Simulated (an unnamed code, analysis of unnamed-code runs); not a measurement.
# InS(100): segregation of Se_S, part 2 of 2

Question: does neutral Se_S prefer the (100) surface of InS or the inside, and by how much? The same defect is put at one site in each of several layers from the top towards the middle of one slab. Model: a cell of 48 host atoms with 1 S taken out and 1 Se put in.

unnamed code; plane-wave PAW DFT, PBE and LDA; a slab with vacuum, neutral defects.

So far. Step 2 (The clean slab): On a dense mesh the slab's energy differs by 60 meV an atom, so the supercells take one more k-point along each vector. Step 3 (Does the supercell reconstruct?): Atoms end at most 0.21 Å from the small cell's positions, with the small cell's period kept: the change of k-points moves them, and the defects are built on these positions.

## 4. The defect, layer by layer

Level of this step: plane-wave PAW DFT, PBE, periodic cell with vacuum; relaxation of a neutral defect in a slab; PAW set soft_1 (unnamed code).

Each layer's defect is relaxed from random displacements. Layer 1 is shown in full.

File layer1_M0.relax/input.yaml:

```yaml
crystal:
  lattice:
    - [9.413942, 0.0, 0.0]
    - [0.0, 10.651148, 0.0]
    - [0.0, 0.0, 23.0]
  atoms:
    - { symbol: In, position: [0.26237439, 0.36959907, 0.3033361] }
    - { symbol: In, position: [0.23736139, 0.63065462, 0.30333482] }
    - { symbol: In, position: [0.06753737, 0.11656582, 0.36022568] }
    - { symbol: In, position: [0.43252854, 0.88354002, 0.36031039] }
    - { symbol: In, position: [0.31814297, 0.38077822, 0.46267453] }
    - { symbol: In, position: [0.18208567, 0.61932106, 0.46269742] }
    - { symbol: In, position: [0.06810301, 0.11938757, 0.53732003] }
    - { symbol: In, position: [0.43207035, 0.88078196, 0.53737323] }
    - { symbol: In, position: [0.31727911, 0.38340405, 0.63978398] }
    - { symbol: In, position: [0.18293141, 0.61672811, 0.63978879] }
    - { symbol: In, position: [0.01220487, 0.13060593, 0.69661274] }
    - { symbol: In, position: [0.48813934, 0.86963811, 0.69667022] }
    - { symbol: S, position: [0.21813184, 0.15911588, 0.27258073] }
    - { symbol: S, position: [0.28175208, 0.84117985, 0.27269083] }
    - { symbol: S, position: [0.48335174, 0.34578683, 0.37074251] }
    - { symbol: S, position: [0.01658918, 0.65439567, 0.37082578] }
    - { symbol: S, position: [0.23486708, 0.15471357, 0.45208914] }
    - { symbol: S, position: [0.26523218, 0.84543631, 0.4521665] }
    - { symbol: S, position: [0.48478756, 0.34532722, 0.54791978] }
    - { symbol: S, position: [0.0154147, 0.65481537, 0.54793367] }
    - { symbol: S, position: [0.23320798, 0.15437629, 0.62925075] }
    - { symbol: S, position: [0.26705751, 0.84576753, 0.62933799] }
    - { symbol: S, position: [0.46799393, 0.34111184, 0.72742005] }
    - { symbol: S, position: [0.03228687, 0.65911078, 0.72744337] }
    - { symbol: In, position: [0.76227991, 0.36950804, 0.30325006] }
    - { symbol: In, position: [0.73773595, 0.63061184, 0.30326749] }
    - { symbol: In, position: [0.56724527, 0.11667649, 0.36020973] }
    - { symbol: In, position: [0.93267447, 0.88351335, 0.36021358] }
    - { symbol: In, position: [0.81812989, 0.38084741, 0.46256365] }
    - { symbol: In, position: [0.68199564, 0.61936692, 0.46259969] }
    - { symbol: In, position: [0.568205, 0.11931296, 0.53730819] }
    - { symbol: In, position: [0.93207123, 0.88083839, 0.53731625] }
    - { symbol: In, position: [0.81776896, 0.3836852, 0.63962185] }
    - { symbol: In, position: [0.682682, 0.61660447, 0.63970456] }
    - { symbol: In, position: [0.51292904, 0.13073032, 0.69674361] }
    - { symbol: In, position: [0.98756637, 0.86952016, 0.69673714] }
    - { symbol: S, position: [0.71753986, 0.15913357, 0.27247778] }
    - { symbol: S, position: [0.7825545, 0.84093973, 0.27244674] }
    - { symbol: S, position: [0.98331522, 0.34562948, 0.37062951] }
    - { symbol: S, position: [0.51679614, 0.65450768, 0.37068215] }
    - { symbol: S, position: [0.73485907, 0.15477121, 0.45205724] }
    - { symbol: S, position: [0.76525896, 0.84544631, 0.45210973] }
    - { symbol: S, position: [0.98503633, 0.34553686, 0.54775213] }
    - { symbol: S, position: [0.51527214, 0.65467336, 0.54785336] }
    - { symbol: S, position: [0.73368263, 0.15456692, 0.62920494] }
    - { symbol: S, position: [0.76672688, 0.84571048, 0.62923536] }
    - { symbol: S, position: [0.96798253, 0.34110092, 0.7273733] }
    - { symbol: Se, position: [0.53251305, 0.65919759, 0.72745887] }
basis:
  ecutwfc: 420
  xc_grid: 2
hamiltonian:
  xc: pbe
  pseudopotentials: { kind: paw, paw: { folder: soft_1 } }
kpoints:
  mp_grid: { grid: [2, 2, 1] }
scf:
  occupations: { method: fermi_dirac, width: 0.01 }
  max_iter: 100
output:
  forces: true
relax:
  f_tol: 0.03
  max_steps: 90
  random_displacement: { amplitude: 0.05, seed: 4300 }
```

The run is started by

```
dft run input.yaml --threads 32 --pin off --max-ram 84787MiB --backend cuda --events-out ev --progress --plain --runs-dir out --max-vram 78GiB
```

Numbers of over 12 decimals in the logs are rounded to 6 here.

The log of the run:

```text
[...]
Crystal: 48 atoms, lattice volume = 2306.194 Å³
Basis set: ecut = 420 eV, 45061 PW (Γ), exchange–correlation on 128×144×320 points (8 copies of the dense FFT grid, shifted against one another)
Bands: 281, of which v1, the nominal top of the filled ones, is band 233 counted from 1 (232 counted from 0)
Symmetry: 1 space group operations
k-points: 4
[...]
SCF iter   1: F=—  HF=-160596.590431 eV  |F-HF|=—  |Δ(HF+E_count)|=         —  Δρ=2.93e-2  dr2=4.43e1  ethr=3.10e-3  ⟨swp⟩=6.8  Hψ=5052  notcnv=0  defer=41
[...]
SCF iter   2: F=—  HF=-160584.628702 eV  |F-HF|=—  |Δ(HF+E_count)|=    1.20e1  Δρ=1.28e-2  dr2=4.10e0  ethr=3.10e-3  ⟨swp⟩=4.0  Hψ=2681  notcnv=0  defer=165
[...]
SCF iter   9: F=-160584.174460 eV  HF=-160584.174472 eV  |F-HF|=1.24e-5  |Δ(HF+E_count)|=   1.67e-5  Δρ=1.43e-5  dr2=1.72e-5  ethr=4.83e-9  ⟨swp⟩=5.0  Hψ=3934  notcnv=0
SCF 1 converged in 9 iterations: F = -160584.174460 eV  dr2 = 1.72e-5
[...]
relax step   1: F+E_penalty+E_count = -160584.17445970 eV  Δ(F+E_penalty+E_count) = +0.000e0 eV  max|allowed force component| = 2.816e0 eV/Å  Δτ_max = 0.0000 Å  (9 SCF iters, dr2 threshold 2.25e-5 eV, accepted)
[...]
relax step   2: F+E_penalty+E_count = -160584.54786169 eV  Δ(F+E_penalty+E_count) = -3.734e-1 eV  max|allowed force component| = 1.546e0 eV/Å  Δτ_max = 0.1926 Å  (6 SCF iters, dr2 threshold 1.00e-4 eV, accepted)
[...]
relax step   4: F+E_penalty+E_count = -160585.00885401 eV  Δ(F+E_penalty+E_count) = -5.527e-2 eV  max|allowed force component| = 1.106e-1 eV/Å  Δτ_max = 0.1260 Å  (7 SCF iters, dr2 threshold 5.38e-6 eV, accepted)
[...]
relax step   5: F+E_penalty+E_count = -160585.01789422 eV  Δ(F+E_penalty+E_count) = -9.040e-3 eV  max|allowed force component| = 2.809e-2 eV/Å  Δτ_max = 0.0285 Å  (8 SCF iters, accepted)
SCF converged after 8 iterations
[...]
[... 6 atoms left out ...]
  atom  44  S      0.00115386    -0.00130295    -0.00421269
  [... 1 atom left out ...]
  atom  46  S      0.01114145    -0.00148471     0.00305956
  [... 1 atom left out ...]
  atom  48  Se     0.01082148     0.02809341    -0.00591671
  max |Σ_I F_I| component: 4.13e-5 eV/Å
--- Relaxed structure (5 steps of the walk, 5 accepted, 0 SCFs on fresh bases) ---
  F+E_penalty+E_count = -160585.01789422 eV   max|allowed force component| = 2.809e-2 eV/Å
  atoms:
    - { symbol: In, position: [0.262724, 0.369468, 0.302780] }
    - { symbol: In, position: [0.238464, 0.630534, 0.303317] }
    [... 6 atoms left out ...]
    - { symbol: In, position: [0.316698, 0.382982, 0.639371] }
    - { symbol: In, position: [0.185035, 0.617341, 0.640091] }
    [... 1 atom left out ...]
    - { symbol: In, position: [0.487229, 0.870850, 0.698216] }
    [... 9 atoms left out ...]
    - { symbol: S, position: [0.269144, 0.846203, 0.629491] }
    - { symbol: S, position: [0.465669, 0.340783, 0.727571] }
    [... 9 atoms left out ...]
    - { symbol: In, position: [0.820302, 0.383470, 0.638678] }
    - { symbol: In, position: [0.683407, 0.615835, 0.639151] }
    [... 9 atoms left out ...]
    - { symbol: S, position: [0.515944, 0.654151, 0.547691] }
    [... 1 atom left out ...]
    - { symbol: S, position: [0.765783, 0.845375, 0.629501] }
    [... 1 atom left out ...]
    - { symbol: Se, position: [0.529749, 0.651245, 0.733587] }
```

Wall time 5 s (1 × NVIDIA GB200 with 32 threads of Arm Neoverse V2, shared host); peak memory 1.5 GiB.

The steps of the relaxation:

| step | energy less that of the first step (eV) | largest force component (eV/Å) |
| --- | --- | --- |
| 1 | 0.0000 | 2.8164 |
| 2 | -0.3734 | 1.5463 |
| 3 | -0.7791 | 0.2933 |
| 4 | -0.8344 | 0.1106 |
| 5 | -0.8434 | 0.0281 |

The atoms that moved most (Å, from the sites as typed, ahead of the random displacement, the mean shift of all atoms taken out):

| atom | dx | dy | dz | length |
| --- | --- | --- | --- | --- |
| Se48 | -0.031 | -0.082 | 0.142 | 0.166 |
| In12 | -0.014 | 0.016 | 0.036 | 0.042 |
| In33 | 0.019 | 0.001 | -0.021 | 0.028 |
| S23 | -0.027 | 0.000 | 0.004 | 0.027 |
| S47 | 0.017 | 0.005 | -0.018 | 0.026 |
| S13 | -0.013 | 0.006 | -0.016 | 0.021 |
| S43 | 0.011 | -0.002 | -0.017 | 0.020 |
| In10 | 0.015 | 0.010 | 0.008 | 0.019 |

Neighbours of Se48 at the end:

| atom | distance (Å) |
| --- | --- |
| In12 | 2.509 |
| In34 | 2.637 |
| S23 | 3.364 |
| S46 | 3.866 |
| In10 | 3.910 |
| S22 | 4.008 |
| In9 | 4.109 |
| S44 | 4.278 |

All relaxations:

| layer | depth (Å) | moment (μB) | outcome | structures computed | largest displacement from the input (Å) | time |
| --- | --- | --- | --- | --- | --- | --- |
| 1 | 0.00 | 0 | converged | 5 | 0.17 | 5 s |
| 2 | 2.26 | 0 | converged | 7 | 0.17 | 7.5 s |
| 3 | 4.13 | 0 | converged | 7 | 0.17 | 6.8 s |

The relaxation ends 18 meV an atom lower than the displaced start, with a largest force component of 0.028 eV/Å.

## 5. Energies and states

Single points on the relaxed structures give the energies, all at one sampling, and show where the defect's states lie.

File layer1_M0.point.pbe/input.yaml:

```yaml
crystal:
  lattice:
    - [9.413942, 0.0, 0.0]
    - [0.0, 10.651148, 0.0]
    - [0.0, 0.0, 23.0]
  atoms:
    - { symbol: In, position: [0.26272367, 0.36946756, 0.30278038] }
    - { symbol: In, position: [0.23846372, 0.63053362, 0.30331712] }
[... 7 atom lines left out ...]
    - { symbol: In, position: [0.18503456, 0.61734063, 0.64009133] }
[... 1 atom line left out ...]
    - { symbol: In, position: [0.48722902, 0.87084954, 0.69821589] }
[... 10 atom lines left out ...]
    - { symbol: S, position: [0.46566886, 0.34078337, 0.72757135] }
[... 10 atom lines left out ...]
    - { symbol: In, position: [0.68340729, 0.61583517, 0.63915095] }
[... 11 atom lines left out ...]
    - { symbol: S, position: [0.76578274, 0.84537547, 0.62950056] }
[... 1 atom line left out ...]
    - { symbol: Se, position: [0.52974864, 0.65124477, 0.73358683] }
basis:
  ecutwfc: 420
  xc_grid: 2
hamiltonian:
  xc: pbe
  pseudopotentials: { kind: paw, paw: { folder: soft_1 } }
kpoints:
  mp_grid: { grid: [2, 2, 1] }
scf:
  occupations: { method: fermi_dirac, width: 0.01 }
  max_iter: 100
output:
  forces: true
  eigenvalues: true
  eigenstates: { localisation: true }
  populations: true
  write_density: true
  write_potential: true
  volumetric_format: npy
checkpoint:
  write: "../layer1_M0.point.pbe.run"
  compress: false
  write_wavefunctions: false
  write_every: 100000
```

The log of the run:

```text
[...]
Crystal: 48 atoms, lattice volume = 2306.194 Å³
Basis set: ecut = 420 eV, 45061 PW (Γ), exchange–correlation on 128×144×320 points (8 copies of the dense FFT grid, shifted against one another)
Bands: 281, of which v1, the nominal top of the filled ones, is band 233 counted from 1 (232 counted from 0)
Symmetry: 1 space group operations
[...]
k-points: 4
[...]
SCF iter   1: F=—  HF=-160597.422891 eV  |F-HF|=—  |Δ(HF+E_count)|=         —  Δρ=2.93e-2  dr2=4.44e1  ethr=3.10e-3  ⟨swp⟩=6.8  Hψ=5050  notcnv=0  defer=42
[...]
SCF iter   6: F=—  HF=-160585.016310 eV  |F-HF|=—  |Δ(HF+E_count)|=   6.18e-3  Δρ=2.54e-4  dr2=2.60e-3  ethr=2.42e-6  ⟨swp⟩=3.0  Hψ=1933  notcnv=0  defer=168
[...]
SCF iter  10: F=—  HF=-160585.017893 eV  |F-HF|=—  |Δ(HF+E_count)|=   9.23e-7  Δρ=5.14e-6  dr2=7.53e-7  ethr=3.93e-9  ⟨swp⟩=2.0  Hψ=1273  notcnv=0  defer=168
[...]
SCF iter  12: F=-160585.017894 eV  HF=-160585.017894 eV  |F-HF|=2.04e-8  |Δ(HF+E_count)|=   1.38e-7  Δρ=7.61e-7  dr2=3.58e-8  ethr=2.15e-11  ⟨swp⟩=24.2  Hψ=13344  notcnv=0
SCF 1 converged in 12 iterations: F = -160585.017894 eV  dr2 = 3.58e-8
[...]
SCF converged after 12 iterations
[...]
--- Löwdin populations: 48 sites ---
  site symbol       q [e]
     0     In     12.5984
     1     In     12.5994
  [... 6 atoms left out ...]
     8     In     12.6555
     9     In     12.6587
  [... 1 atom left out ...]
    11     In     12.6347
  [... 9 atoms left out ...]
    21      S      6.2830
    22      S      6.3189
  [... 9 atoms left out ...]
    32     In     12.6541
    33     In     12.6748
  [... 9 atoms left out ...]
    43      S      6.2737
  [... 1 atom left out ...]
    45      S      6.2833
  [... 1 atom left out ...]
    47     Se     16.2354
  spilling = 0.003336 (of n_electrons = 466.000000)
```

The job ended after 3.4 s (1 × NVIDIA GB200 with 32 threads; peak memory 2.8 GiB; 32 s of CPU time).

In the SCF lines HF is the Harris–Foulkes energy and dr2 the Hartree energy of the density residual, in eV; the loop may stop once dr2 is under the threshold and the program's other checks hold. Hψ counts applications of the Hamiltonian.

States next to the filling edge at the first k-point, on the run's own zero (eigenstates.tsv). The participation number counts the atoms that a state is spread over, of 48; bands count from 0.

| spin | band | energy (eV) | occupation | participation | largest share on | share |
| --- | --- | --- | --- | --- | --- | --- |
| both | 227 | 0.355 | 2.00 | 8.2 | S47 | 0.26 |
| both | 228 | 0.361 | 2.00 | 5.5 | S13 | 0.25 |
| both | 229 | 0.384 | 2.00 | 13.3 | S38 | 0.15 |
| both | 230 | 0.403 | 2.00 | 19.0 | S24 | 0.14 |
| both | 231 | 0.413 | 2.00 | 18.4 | S47 | 0.17 |
| both | 232 | 0.550 | 2.00 | 2.3 | Se48 | 0.64 |
| both | 233 | 2.226 | 0.00 | 24.3 | In36 | 0.07 |
| both | 234 | 2.459 | 0.00 | 42.2 | S38 | 0.03 |
| both | 235 | 2.737 | 0.00 | 20.3 | In1 | 0.08 |
| both | 236 | 2.797 | 0.00 | 32.7 | In32 | 0.06 |
| both | 237 | 2.801 | 0.00 | 32.6 | In30 | 0.06 |

Under PBE, periodic cell with vacuum at the first k-point of a 2×2×1 Γ-centred mesh, the highest filled state is spread over 2 of 48 atoms, and the lowest empty one, 1.68 eV above it, is spread over 24 of 48 atoms.

Valence electrons by atom (Löwdin), nearest atoms first, with the excess over far atoms of the same element, which can also hold differences between inequivalent host sites (the log counts sites from 0):

| atom | distance from the centre (Å) | electrons | excess |
| --- | --- | --- | --- |
| Se48 | 0.17 | 16.235 | - |
| In12 | 2.39 | 12.635 | -0.011 |
| In34 | 2.52 | 12.675 | 0.029 |
| S23 | 3.45 | 6.319 | 0.029 |
| S46 | 3.72 | 6.283 | -0.006 |
| In10 | 3.86 | 12.659 | 0.013 |
| S22 | 3.90 | 6.283 | -0.006 |
| In9 | 4.11 | 12.656 | 0.010 |

Against the clean slab and S (S12 rings, Pnnm; not the stable S8 form) and Se (trigonal (grey) selenium):

| layer | depth (Å) | total moment (μB) | formation energy (eV) | against the deepest layer (eV) |
| --- | --- | --- | --- | --- |
| 1 | 0.00 | 0 | 0.00 | -0.10 |
| 2 | 2.26 | 0 | 0.11 | 0.01 |
| 3 | 4.13 | 0 | 0.10 | 0.00 |

## 6. The same structures under LDA

LDA on the same structures tests whether the order of the layers belongs to the functional.

layer1_M0.point.lda/input.yaml, as its differences from layer1_M0.point.pbe/input.yaml of step 5:

```diff
@@ -24,4 +24,4 @@
 hamiltonian:
-  xc: pbe
-  pseudopotentials: { kind: paw, paw: { folder: soft_1 } }
+  xc: lda
+  pseudopotentials: { kind: paw, paw: { folder: soft_1 }, xc_functional: pbe }
 kpoints:
@@ -36,7 +36,4 @@
   populations: true
-  write_density: true
-  write_potential: true
-  volumetric_format: npy
 checkpoint:
-  write: "../layer1_M0.point.pbe.run"
+  write: "../layer1_M0.point.lda.run"
   compress: false
```

The log of the run:

```text
[...]
Crystal: 48 atoms, lattice volume = 2306.194 Å³
Basis set: ecut = 420 eV, 45061 PW (Γ), exchange–correlation on 128×144×320 points (8 copies of the dense FFT grid, shifted against one another)
Bands: 281, of which v1, the nominal top of the filled ones, is band 233 counted from 1 (232 counted from 0)
Symmetry: 1 space group operations
[...]
k-points: 4
[...]
SCF iter   1: F=—  HF=-156383.445757 eV  |F-HF|=—  |Δ(HF+E_count)|=         —  Δρ=2.73e-2  dr2=3.88e1  ethr=3.10e-3  ⟨swp⟩=6.8  Hψ=5051  notcnv=0  defer=42
[...]
SCF iter   6: F=—  HF=-156371.570606 eV  |F-HF|=—  |Δ(HF+E_count)|=   2.95e-3  Δρ=2.25e-4  dr2=2.24e-3  ethr=1.86e-6  ⟨swp⟩=2.8  Hψ=1917  notcnv=0  defer=168
[...]
SCF iter   9: F=—  HF=-156371.571013 eV  |F-HF|=—  |Δ(HF+E_count)|=   2.03e-3  Δρ=1.42e-5  dr2=1.64e-5  ethr=1.85e-8  ⟨swp⟩=2.0  Hψ=1293  notcnv=0  defer=168
[...]
SCF iter  11: F=-156371.571012 eV  HF=-156371.571012 eV  |F-HF|=2.05e-8  |Δ(HF+E_count)|=   9.32e-8  Δρ=1.87e-6  dr2=7.90e-8  ethr=2.15e-11  ⟨swp⟩=14.8  Hψ=7064  notcnv=0
SCF 1 converged in 11 iterations: F = -156371.571012 eV  dr2 = 7.90e-8
[...]
SCF converged after 11 iterations
[...]
--- Löwdin populations: 48 sites ---
  site symbol       q [e]
     0     In     12.6376
     1     In     12.6386
  [... 6 atoms left out ...]
     8     In     12.7026
     9     In     12.7055
  [... 1 atom left out ...]
    11     In     12.6675
  [... 9 atoms left out ...]
    21      S      6.2354
    22      S      6.2800
  [... 9 atoms left out ...]
    32     In     12.7013
    33     In     12.7169
  [... 9 atoms left out ...]
    43      S      6.2264
  [... 1 atom left out ...]
    45      S      6.2357
  [... 1 atom left out ...]
    47     Se     16.2106
  spilling = 0.003345 (of n_electrons = 466.000000)
```

The job ended after 2.9 s (1 × NVIDIA GB200 with 32 threads; peak memory 2.8 GiB).

Against the clean slab and S (S12 rings, Pnnm; not the stable S8 form) and Se (trigonal (grey) selenium):

| layer | depth (Å) | total moment (μB) | formation energy (eV) | against the deepest layer (eV) |
| --- | --- | --- | --- | --- |
| 1 | 0.00 | 0 | 0.07 | -0.07 |
| 2 | 2.26 | 0 | 0.15 | 0.01 |
| 3 | 4.13 | 0 | 0.14 | 0.00 |

The highest layer obtained now stands −0.07 eV from the deepest, against −0.10 eV before.

## 7. What came out

- highest less deepest of the layers obtained (PBE): -0.10 eV
- layer of the lowest energy (PBE): 1
- highest less deepest of the layers obtained (LDA): -0.07 eV
- layer of the lowest energy (LDA): 1

Under PBE Se_S is 0.10 eV lower in layer 1 than in layer 3, 4.1 Å down, so it segregates to the surface. At 600 K the Boltzmann factor between the best layer and the deepest is about 7 a site, entropy of vibration left out. The two deepest layers differ by 0.01 eV, so the energy levels off towards the middle. The functionals give the same layer as lowest. The clean slab's gap at this sampling is 1.63 eV. Limits: neutral states alone; one site a layer, which need not be the same crystallographic site in every layer, at most four layers; one defect on one side of the slab, 9.4 Å from its images and with no dipole correction; the deepest layer of so thin a slab is not yet bulk, and the thickness was not varied; the in-plane lattice is the database's, not relaxed here; no adsorbates, no temperature.

[Logs are printed without paths, hosts, clocks, repeated set-up lines and the standing remarks that a program may print on its own settings, such as how far it seeks lower states.]

[Hosts, paths, dates, database ids (printed as entryN), source tags and the programs' standing remarks are cut or masked in the printed files.]

[Maps of the electrostatic potential energy from the unnamed code leave out the sawtooth potential of an applied field or a dipole correction, so their vacuum need not be flat.]
